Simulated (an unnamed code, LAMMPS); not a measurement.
# How settings change the result for poly(vinylidene fluoride) with Li+ BF4- (capped chains of 10 units) at 300 K (142 atoms)

One fixed geometry of poly(vinylidene fluoride) with Li+ BF4- (capped chains of 10 units) at 300 K (142 atoms) is solved on a ladder of settings. A setting counts as converged where the r.m.s. difference of forces stays under 1 % of the r.m.s. force.

Main program and level: unnamed code; Kohn-Sham DFT, PBE+D3(BJ), PAW (set soft_2), plane waves.

### 1. Set-up

The cell holds 142 atoms: 44 C, 44 F, 52 H, 1 B and 1 Li. Cell: a = 11.217 Å, b = 11.217 Å, c = 11.217 Å, α = 90.0°, β = 90.0°, γ = 90.0°. 2 poly(vinylidene fluoride) chains of 10 units with methyl end groups, 1 Li+, 1 BF4- placed at random, at 1.69 g/cm³; overlaps pushed apart, then 20 ps at 800 K with stiff harmonic cages for PF6 and BF4 with UFF radii; Joung-Cheatham ions (J. Phys. Chem. B 112, 9020 (2008)); MMFF94 bonds, angles, torsions, charges and radii (Halgren, J. Comput. Chem. 17, 490 (1996)) in harmonic and 12-6 forms; charges of ions scaled by 0.8. Snapshot after 30 ps at 300 K and fixed volume.

What the set-up can't give: The network of contacts between molecules at the start is that of the classical potential that made the cell, and needn't be the one that DFT or experiment would give. The density was typed from a rule of thumb and may lie off the real one at this temperature. Only the Γ point is sampled in the main run, in a cell whose shortest periodic width is 11 Å.

### 2. Making the structure

A classical potential supplies the starting structure, since it reaches far longer times than DFT.

This step: classical MD, stiff harmonic cages for PF6 and BF4 with UFF radii; Joung-Cheatham ions (J. Phys. Chem. B 112, 9020 (2008)); MMFF94 bonds, angles, torsions, charges and radii (Halgren, J. Comput. Chem. 17, 490 (1996)) in harmonic and 12-6 forms; charges of ions scaled by 0.8 (LAMMPS 22 Jul 2025 - Update 4).

Contents of in.lmp:

```
# poly(vinylidene fluoride) with Li+ BF4-
units real
atom_style full
boundary p p p
bond_style harmonic
angle_style harmonic
dihedral_style opls
improper_style harmonic
special_bonds lj 0 0 0.5 coul 0 0 0.75
read_data data.lmp
neigh_modify delay 0 every 1 check yes one 4000
comm_modify cutoff 12.0
timestep 0.5
thermo_style custom step time temp pe press density
thermo_modify norm yes
# push overlapping molecules apart
pair_style soft 2.6
pair_coeff * * 0.0
variable a equal ramp(1,60)
fix ad all adapt 1 pair soft a * * v_a
velocity all create 800 238564 mom yes dist gaussian
fix lim all nve/limit 0.03
fix lan all langevin 800 800 50 238565 zero yes
thermo 1000
run 3000 post no
unfix ad
pair_style lj/cut/coul/long 9.0
pair_modify mix arithmetic tail yes
pair_coeff 1 1 0.0678 3.3680   # C
pair_coeff 2 2 0.0801 2.5590   # F
pair_coeff 3 3 0.0216 2.5400   # H
pair_coeff 4 4 0.1800 3.6375   # B
pair_coeff 5 5 0.0500 2.9970   # F
pair_coeff 6 6 0.3367 1.4094   # Li
# [... 18 lines left out ...]
compute msd all msd com yes
thermo 7500
fix md all nvt temp 300 300 100
run 30000 post no
print "== T300: mean square displacement over the hold $(c_msd[4]:%.2f) A^2"
unfix md
uncompute msd
write_dump all custom T300.dump id type xs ys zs modify sort id
```

Started as:

```sh
> lmp -in in.lmp -log none -nocite
```

Numbers of over 12 decimals in the logs are rounded to 6 here.

The program printed:

```text
LAMMPS (22 Jul 2025 - Update 4)
Reading data file ...
  orthogonal box = (0 0 0) to (11.21675 11.21675 11.21675)
  142 atoms
  orthogonal box = (0 0 0) to (11.21675 11.21675 11.21675)
  144 bonds
  264 angles
  378 dihedrals
WARNING: Bond/angle/dihedral extent > half of periodic box length
   Step          Time           Temp          PotEng         Press         Density
         0   0              800            1.3924633      7355.7254      1.6880006
      1000   500            695.77892      3.6613087      29891.453      1.6880006
      2000   1000           694.0576       3.9281727      51778.868      1.6880006
[... 46 lines left out ...]
WARNING: Bond/angle/dihedral extent > half of periodic box length
   Step          Time           Temp          PotEng         Press         Density
[... 2 lines left out ...]
     52500   51500          309.68182     -3.4371131     -1825.8913      1.6880006
     60000   59000          283.51452     -3.3890084     -2355.8395      1.6880006
     67500   66500          307.61627     -3.4354636      7867.9488      1.6880006
     72000   71000          307.58358     -3.4005955      3844.8193      1.6880006
WARNING: Bond/angle/dihedral extent > half of periodic box length
== T300: mean square displacement over the hold 0.57 A^2
```

The input also reads data.lmp (atoms, bonds and types; not printed here).

### 3. Plane-wave single point

This run is the reference for what follows, at a cutoff of 420 eV.

Contents of input.yaml:

```yaml
crystal:
  lattice:
    - [11.21675, 0.0, 0.0]
    - [0.0, 11.21675, 0.0]
    - [0.0, 0.0, 11.21675]
  atoms:
    - { symbol: C, position: [0.65566, 0.93994, 0.15168] }
    - { symbol: C, position: [0.57634, 0.83588, 0.13319] }
    - { symbol: C, position: [0.52012, 0.82763, 0.01052] }
    - { symbol: F, position: [0.60265, 0.84052, 0.92407] }
    - { symbol: F, position: [0.43848, 0.92216, 0.99366] }
    - { symbol: C, position: [0.4486, 0.71527, 0.9881] }
    - { symbol: C, position: [0.41204, 0.70782, 0.86111] }
    - { symbol: F, position: [0.37952, 0.59539, 0.8392] }
    - { symbol: F, position: [0.49886, 0.73942, 0.78178] }
    - { symbol: C, position: [0.3013, 0.78756, 0.84511] }
    - { symbol: C, position: [0.28532, 0.82723, 0.71972] }
    - { symbol: F, position: [0.33598, 0.74926, 0.64578] }
    - { symbol: F, position: [0.34538, 0.93376, 0.70814] }
    - { symbol: C, position: [0.15801, 0.84832, 0.68206] }
    - { symbol: C, position: [0.09261, 0.95956, 0.71642] }
    - { symbol: F, position: [0.97796, 0.94597, 0.70183] }
    - { symbol: F, position: [0.11439, 0.98333, 0.83246] }
    - { symbol: C, position: [0.11684, 0.07162, 0.64851] }
    - { symbol: C, position: [0.10696, 0.04959, 0.51568] }
    - { symbol: F, position: [0.21336, 0.00351, 0.48084] }
    - { symbol: F, position: [0.02537, 0.96397, 0.48911] }
    - { symbol: C, position: [0.08906, 0.15285, 0.43748] }
    - { symbol: C, position: [0.95716, 0.17786, 0.42551] }
    - { symbol: F, position: [0.90317, 0.15943, 0.52978] }
    - { symbol: F, position: [0.91459, 0.0986, 0.34642] }
    - { symbol: C, position: [0.91972, 0.29792, 0.38004] }
    - { symbol: C, position: [0.98469, 0.33759, 0.26942] }
    - { symbol: F, position: [0.10218, 0.33641, 0.28795] }
    - { symbol: F, position: [0.95576, 0.45438, 0.24244] }
    - { symbol: C, position: [0.95525, 0.27245, 0.15462] }
    - { symbol: C, position: [0.04186, 0.30357, 0.05242] }
    - { symbol: F, position: [0.09248, 0.41781, 0.0647] }
    [... 104 atom lines left out ...]
    - { symbol: B, position: [0.13123, 0.45682, 0.66691] }
    - { symbol: F, position: [0.13766, 0.48962, 0.78852] }
    - { symbol: F, position: [0.06875, 0.35048, 0.64522] }
    - { symbol: F, position: [0.25555, 0.44475, 0.65607] }
    - { symbol: F, position: [0.10361, 0.54948, 0.58579] }
    - { symbol: Li, position: [0.31402, 0.45053, 0.81322] }
kpoints:
  mp_grid: { grid: [1, 1, 1] }
hamiltonian:
  xc: pbe
  dispersion: d3bj
scf:
  occupations: { method: gaussian, width: 0.05 }
output:
  forces: true
  stress: true
  populations: true
  dos:
    method: { smearing: { sigma: 0.15 } }
    de: 0.1
    projected: { site_lists: { B: [B], C: [C], F: [F], H: [H], Li: [Li] } }
  eigenvalues: true
  write_density: true
  write_potential: true
  volumetric_format: npy
```

Started as:

```sh
> dft run input.yaml --threads 8 --pin off --max-ram 15872MiB --backend cpu --events-out ev --progress --plain --runs-dir out
```

The program printed:

```text
Engine: dft, x86_64-unknown-linux-gnu
Pseudopotentials: kind: paw
Pseudopotential: C, paw, valence charge 4, recommended cutoff 420 eV (normal), C.paw
Pseudopotential: F, paw, valence charge 7, recommended cutoff 420 eV (normal), F.paw
Pseudopotential: H, paw, valence charge 1, recommended cutoff 420 eV (normal), H.paw
Pseudopotential: B, paw, valence charge 3, recommended cutoff 420 eV (normal), B.paw
Pseudopotential: Li, paw, valence charge 3, recommended cutoff 420 eV (normal), Li.paw
Functional definition: PBE
  parameter kappa = 0.804
  parameter beta = 0.066725
  exchange = pbe_x(kappa = kappa, mu = beta*pi^2/3)
  correlation = pbe_c(beta = beta)
Crystal: 142 atoms, lattice volume = 1411.241 Å³
Basis set: ecut = 420 eV, 27609 PW (Γ), exchange–correlation on 150×150×150 points (8 copies of the dense FFT grid, shifted against one another)
Bands: 413, of which v1, the nominal top of the filled ones, is band 271 counted from 1 (270 counted from 0)
Symmetry: 1 space group operations
Space group: P1 (ITA 1), of the structure as read, at distance tolerance 1.1e-4 Å
k-points: 1
Non-local potential: C, projectors of the file, l = 0: 2, l = 1: 2, l = 2: 1
Non-local potential: F, projectors of the file, l = 0: 2, l = 1: 2, l = 2: 1
Non-local potential: H, projectors of the file, l = 0: 2, l = 1: 1
Non-local potential: B, projectors of the file, l = 0: 2, l = 1: 2, l = 2: 1
Non-local potential: Li, projectors of the file, l = 0: 3, l = 1: 2, l = 2: 1
PAW form: soft (Blöchl's): semilocal exchange-correlation on the pseudo side does not see the compensation charge
PAW one-centre angular grid: C, 110 points (default); XC on 64 Gauss nodes
PAW one-centre angular grid: F, 110 points (default); XC on 64 Gauss nodes
PAW one-centre angular grid: H, 110 points (default); XC on 64 Gauss nodes
PAW one-centre angular grid: B, 110 points (default); XC on 64 Gauss nodes
PAW one-centre angular grid: Li, 110 points (default); XC on 64 Gauss nodes
Initial density: superposition of atomic densities (neutral atoms: chi_scale 0, normalization atom), corrected by the library's trained network
Initial wavefunctions: pseudopotential atomic-orbital guess
Functional: x = pbe(κ = 0.804, μ = 0.219515), c = pbe(β = 0.066725)
SCF iter   1: F=—  HF=-47793.204216 eV  |F-HF|=—  |Δ(HF+E_count)|=         —  Δρ=5.81e-3  dr2=6.70e-1  ethr=1.77e-3  ⟨swp⟩=6.0  Hψ=1679  notcnv=0  defer=107
preconditioner: auto → Resta (q_TF=auto, 2.326 Å⁻¹)  ε∞=2.5  [insulator: Δε(μ)=6.132 eV  Ē_g=18.800 eV  σ=0.050 eV  W_gap=1.00  n_scr=304 (ndim 8)  ℏωp=23.0 eV  f_vac=0.265  D(μ)=0.00/eV (n_scr^D=0)  ε∞_Penn≈2.5]
SCF iter   2: F=—  HF=-47793.040411 eV  |F-HF|=—  |Δ(HF+E_count)|=   1.64e-1  Δρ=2.79e-3  dr2=1.31e-1  ethr=1.24e-4  ⟨swp⟩=2.0  Hψ=570  notcnv=0  defer=136
SCF iter   3: F=—  HF=-47793.012525 eV  |F-HF|=—  |Δ(HF+E_count)|=   2.79e-2  Δρ=1.20e-3  dr2=3.45e-2  ethr=2.42e-5  ⟨swp⟩=2.0  Hψ=475  notcnv=0  defer=136
SCF iter   4: F=—  HF=-47793.003569 eV  |F-HF|=—  |Δ(HF+E_count)|=   8.96e-3  Δρ=4.05e-4  dr2=2.96e-3  ethr=6.36e-6  ⟨swp⟩=2.0  Hψ=519  notcnv=0  defer=136
SCF iter   5: F=—  HF=-47793.003108 eV  |F-HF|=—  |Δ(HF+E_count)|=   4.60e-4  Δρ=1.60e-4  dr2=3.79e-4  ethr=5.47e-7  ⟨swp⟩=2.0  Hψ=710  notcnv=0  defer=136
SCF iter   6: F=—  HF=-47793.003080 eV  |F-HF|=—  |Δ(HF+E_count)|=   2.88e-5  Δρ=6.96e-5  dr2=5.12e-5  ethr=6.99e-8  ⟨swp⟩=2.0  Hψ=534  notcnv=0  defer=136
SCF iter   7: F=—  HF=-47793.001067 eV  |F-HF|=—  |Δ(HF+E_count)|=   2.01e-3  Δρ=2.94e-5  dr2=8.28e-6  ethr=9.45e-9  ⟨swp⟩=2.0  Hψ=548  notcnv=0  defer=136
SCF iter   8: F=—  HF=-47793.001066 eV  |F-HF|=—  |Δ(HF+E_count)|=   1.04e-6  Δρ=7.21e-6  dr2=7.15e-7  ethr=1.53e-9  ⟨swp⟩=2.0  Hψ=546  notcnv=0  defer=136
SCF iter   9: F=-47793.001066 eV  HF=-47793.001066 eV  |F-HF|=5.70e-8  |Δ(HF+E_count)|=   2.19e-9  Δρ=2.57e-6  dr2=8.68e-8  ethr=1.85e-11  ⟨swp⟩=18.0  Hψ=3777  notcnv=0
SCF 1 converged in 9 iterations: F = -47793.001066 eV  dr2 = 8.68e-8
  greatest PAW one-centre occupation: 1.000 electrons in one spin orbital (limit 2), on the Li atom at site 141 (counted from 0), in its partial waves of l = 0
WARN: The input density's exchange-correlation potential varies sharply where the density is thin. Do not read a vacuum level from v_tot or v_xc, or from such a field of the output density. On a cell that repeats whose density bears no net charge and no dipole along the vacuum's axis use v_es (v_loc + v_h of the components); [...]
SCF converged after 9 iterations
Free energy (F): -47793.001066 eV
Harris-Foulkes:  -47793.001066 eV  (|F-HF|=5.70e-8)
Internal energy: -47793.001066 eV  (E = F + TS)
E sigma→0 (E₀):  -47793.001066 eV
Fermi energy:    2.657406 eV
--- Per-component energies (eV) ---
  E_band       = -4759.292181
  E_kinetic    = 13935.100127
  E_local      = -56038.644456  (includes V_loc(G=0)·N_el)
  E_nonlocal   = 4489.393599
  E_hartree    = 21944.530969
  E_xc         = -6132.699670
  E_vxc        = -7771.327025  (∫ρ·V_xc dr)
  E_paw        = -13327.433291  (= ΣΔE_a)
  E_vpaw       = -3262.888225  (= ΣTr[D̂ρ^β])
  E_aug_tail   = 0.019892  (compensation charges beyond the density's cutoff)
  E_ewald      = -12655.713410
  E_disp       = -7.554826  (pairwise vdW)
  E_smearing   = -0.000000  (= −TS)
  E_closure    = -0.000000  (closes the sum)
  Σ components = -47793.001066   (vs F -47793.001066, Δ=0.00e0)
--- Forces (eV/Å), atoms counted from 1 ---
  atom   1  C     -1.60004211     2.13286943    -0.09032269
  atom   2  C      0.64502386    -1.58815390     0.50891789
  atom   3  C     -0.83711210    -0.17069764     0.97104406
  atom   4  F      0.79479006     0.63303258     0.05779565
  atom   5  F      0.57780584     0.80748660     0.55944465
  atom   6  C      2.43089767    -0.51785221    -0.22565003
  atom   7  C     -0.71235241     3.00311594     0.53273124
  atom   8  F     -0.16335266    -2.17986332    -0.79819704
  atom   9  F      0.07537108    -0.86058008    -0.00415622
  atom  10  C      0.32215371    -0.32884157    -0.06232010
  atom  11  C     -0.81385508     1.33094012     0.58091744
  atom  12  F      0.10515050    -0.87188732    -1.45745473
  atom  13  F      0.87859603     0.67611504    -0.44136557
  atom  14  C     -0.00059518    -0.63441403    -1.68701079
[...]
atom 141  F     -0.82324779    -0.44069378     0.76824088
  atom 142  Li    -0.24607790    -0.17023636    -0.57506406
  max |Σ_I F_I| component: 1.97e-4 eV/Å
--- Stress (GPa, compression-positive) ---
        5.968245       0.100655      -0.010626
        0.100654       6.984851      -0.376294
       -0.010625      -0.376294       6.561906
  P = ⅓ Tr σ = 6.5050 GPa (65.050 kbar)
--- Band table (eV) ---
  k-point 0: bands = ["-43.6243", "-26.1824", "-26.0278", "-25.9089", [... 397 levels ...], "12.8025", "12.8615", "12.8764", "12.9307", "12.9813", "13.0378", "13.0567", "13.1161", "13.1295", "13.1383", "13.2149", "13.2311"]
--- Löwdin populations: 142 sites ---
  site symbol       q [e]
     0      C      4.4603
     1      C      4.2901
     2      C      3.3809
[...]
141     Li      2.2067
  spilling = 0.009492 (of n_electrons = 542.000000)
```

Elapsed: 10 s, on 8 threads of Intel Xeon Platinum 8488C (Sapphire Rapids), shared host; peak memory 2 GiB; 64 s of CPU time.

The program notes that the exchange-correlation potential is rough where the density is thin.

The run gave:

* free energy: -47793.0011 eV
* free energy per atom: -336.5704 eV/atom
* SCF cycles: 9
* pressure: 6.505 GPa
* r.m.s. force component: 1.03 eV/Å
* longest force: 3.932 eV/Å
* Fermi energy: 2.657 eV
* gap (highest filled to lowest empty level): 5.987 eV
* spilling of the projection: 0.009492

The r.m.s. force component of 1.0 eV/Å and the pressure of 6.5 GPa set the scale for the differences below.

### 4. Functional PBE0+D3(BJ)

PBE0 mixes in a quarter of exact exchange at all ranges. Besides, the parameters of the dispersion term change with the functional.

This step: Kohn-Sham DFT, PBE0+D3(BJ), PAW (set soft_2), plane waves (unnamed code).

input.yaml: that of step 3 with these lines changed.

```diff
@@ -10,3 +10,3 @@
 hamiltonian:
-  xc: pbe
+  xc: pbe0
   dispersion: d3bj
@@ -23,4 +23 @@
   eigenvalues: true
-  write_density: true
-  write_potential: true
-  volumetric_format: npy
```

The program printed:

```text
Warning: output.stress: scf.convergence.dr2_threshold = 1e-7 eV (the SCF's general default) is looser than the 1.6e-9 eV advised for a printed stress (1e-10 eV for each atom of the cell: 142, of which 16 are counted). What an SCF threshold leaves in a stress goes as its square root, and in the free energy as the threshold itself, and one threshold admits the most on a small cell: [...]
Warning: output.stress: scf.exx.energy_threshold = 1e-6 eV is looser than the 1.6e-7 eV advised for a stress under a hybrid functional (1e-8 eV for each atom of the cell: 142, of which 16 are counted). Every SCF of the exchange loop can meet its threshold on dr2 while the loop round them stops early: [...]
[...]
Crystal: 142 atoms, lattice volume = 1411.241 Å³
Basis set: ecut = 420 eV, 27609 PW (Γ), exchange–correlation on 150×150×150 points (8 copies of the dense FFT grid, shifted against one another)
Bands: 413, of which v1, the nominal top of the filled ones, is band 271 counted from 1 (270 counted from 0)
Symmetry: 1 space group operations
[...]
k-points: 1
[...]
SCF iter   1: F=—  HF=-47792.627803 eV  |F-HF|=—  |Δ(HF+E_count)|=         —  Δρ=5.63e-3  dr2=6.50e-1  ethr=1.77e-3  ⟨swp⟩=13.0  Hψ=2055  notcnv=0
[...]
SCF iter   4: F=-47792.438062 eV  HF=-47792.438984 eV  |F-HF|=9.22e-4  |Δ(HF+E_count)|=   3.59e-3  Δρ=5.67e-4  dr2=2.63e-3  ethr=2.67e-6  ⟨swp⟩=6.0  Hψ=849  notcnv=0  defer=3
SCF 1 stopped early in 4 iterations: F = -47792.438062 eV  dr2 = 2.63e-3
[...]
Frozen-core exchange: fock
SCF iter   1: F=—  HF=-47796.654663 eV  |F-HF|=—  |Δ(HF+E_count)|=         —  Δρ=7.97e-3  dr2=7.54e-1  ethr=4.85e-6  ⟨swp⟩=16.0  Hψ=2148  notcnv=0
[...]
SCF iter   6: F=—  HF=-47796.593866 eV  |F-HF|=—  |Δ(HF+E_count)|=   5.72e-3  Δρ=3.67e-4  dr2=1.35e-3  ethr=2.83e-8  ⟨swp⟩=6.0  Hψ=1346  notcnv=0  defer=1
SCF iter   7: F=-47796.593409 eV  HF=-47796.593416 eV  |F-HF|=6.96e-6  |Δ(HF+E_count)|=   4.51e-4  Δρ=4.37e-5  dr2=5.18e-5  ethr=2.83e-8  ⟨swp⟩=4.0  Hψ=1158  notcnv=0
SCF 2 stopped early in 7 iterations: F = -47796.593409 eV  dr2 = 5.18e-5
  Residual-converged pass: ⟨swp⟩=3.0  Hψ=927  notcnv=0  max |occ|·‖R‖ = 5.9e-6 eV (tolerance 6.7e-6 eV)  dr2=5.19e-5  dr2_onsite=5.42e-7  max |Δocc| = 0.0e0
[...]
hybrid outer 1: dexx = +2.085e-1 eV, tail = 3.07e-4 eV
Frozen-core exchange: fock
SCF iter   1: F=—  HF=-47796.594673 eV  |F-HF|=—  |Δ(HF+E_count)|=         —  Δρ=7.23e-5  dr2=5.68e-5  ethr=2.83e-7  ⟨swp⟩=20.0  Hψ=1343  notcnv=0
[...]
SCF iter   5: F=-47796.594661 eV  HF=-47796.594661 eV  |F-HF|=2.38e-9  |Δ(HF+E_count)|=   2.00e-8  Δρ=5.96e-7  dr2=8.50e-9  ethr=1.07e-11  ⟨swp⟩=6.0  Hψ=926  notcnv=0  defer=7
SCF 3 converged in 5 iterations: F = -47796.594661 eV  dr2 = 8.50e-9
[...]
hybrid outer 2: dexx = +6.511e-6 eV, tail = 1.12e-7 eV, Δε = 1.17e-3 eV (about 2.31e-5 eV left of the loop's levels), ΔF = 1.64e-2 eV/Å (tail 1.56e-3)
Frozen-core exchange: fock
SCF iter   1: F=—  HF=-47796.594662 eV  |F-HF|=—  |Δ(HF+E_count)|=         —  Δρ=2.01e-6  dr2=2.19e-8  ethr=1.03e-10  ⟨swp⟩=20.0  Hψ=1546  notcnv=7
[...]
SCF iter   2: F=-47796.594662 eV  HF=-47796.594662 eV  |F-HF|=5.02e-10  |Δ(HF+E_count)|=   6.42e-9  Δρ=3.44e-7  dr2=9.10e-10  ethr=4.39e-12 (applied; sched 3.90e-12)  ⟨swp⟩=4.0  Hψ=811  notcnv=0  defer=1
SCF 4 converged in 2 iterations: F = -47796.594662 eV  dr2 = 9.10e-10
[...]
hybrid SCF converged: 3 outer / 14 inner (+4 warm-up), last move |dexx| = 2.20e-9 eV, tail = 2.04e-9 eV
Stability not checked: this state was not tested for a lower state beside it, because the functional holds exact exchange (a hybrid, or Hartree-Fock), whose exchange loop this test does not read (fock_operator; see scf.lower_state_search)
Free energy (F): -47796.594662 eV
Frozen-core exchange: fock
[...]
Internal energy: -47796.594662 eV  (E = F + TS)
E sigma→0 (E₀):  -47796.594662 eV
Fermi energy:    2.200136 eV
[...]
Σ components = -47796.594662   (vs F -47796.594662, Δ=0.00e0)
--- Forces (eV/Å), atoms counted from 1 ---
  atom   1  C     -1.61801172     2.21466084    -0.12233862
  atom   2  C      0.64830201    -1.68039351     0.51501294
  atom   3  C     -0.86997404     0.20412728     0.57048246
  atom   4  F      0.17811200     0.55411519     0.62956916
[...]
atom 142  Li    -0.27067978    -0.17408049    -0.57706908
  max |Σ_I F_I| component: 2.11e-4 eV/Å
--- Stress (GPa, compression-positive) ---
        2.288965      -0.021868      -0.086484
       -0.021870       3.368296      -0.421967
       -0.086484      -0.421966       3.089177
  P = ⅓ Tr σ = 2.9155 GPa (29.155 kbar)
--- Band table (eV) ---
[...]
--- Löwdin populations: 142 sites ---
  site symbol       q [e]
     0      C      4.4517
     1      C      4.2851
     2      C      3.3496
[...]
141     Li      2.1953
  spilling = 0.009620 (of n_electrons = 542.000000)
```

Wall time 1.8 min (8 threads); peak memory 4.6 GiB.

The program notes that the exchange threshold is loose for the stress and the SCF threshold is loose for the stress.

Forces differ from the reference by 311 meV/Å r.m.s., 30 % of their size; the pressure by -3.6 GPa and the gap by +2.4 eV. It took 1.8 min and 18 cycles; the reference's time can't be set against it, since the two runs asked for unlike analyses.

[end of part 1 of 3]

[Logs are printed without paths, hosts, clocks, repeated set-up lines and the standing remarks that a program may print on its own settings, such as how far it seeks lower states.]

[Hosts, paths, dates, database ids (printed as entryN), source tags and the programs' standing remarks are cut or masked in the printed files.]

[The MMFF94 radii named for the starting cell were scaled by 0.96; in molecules described by MMFF94, hydrogen bound to N, O or S took a small fixed 12-6 site in their place.]
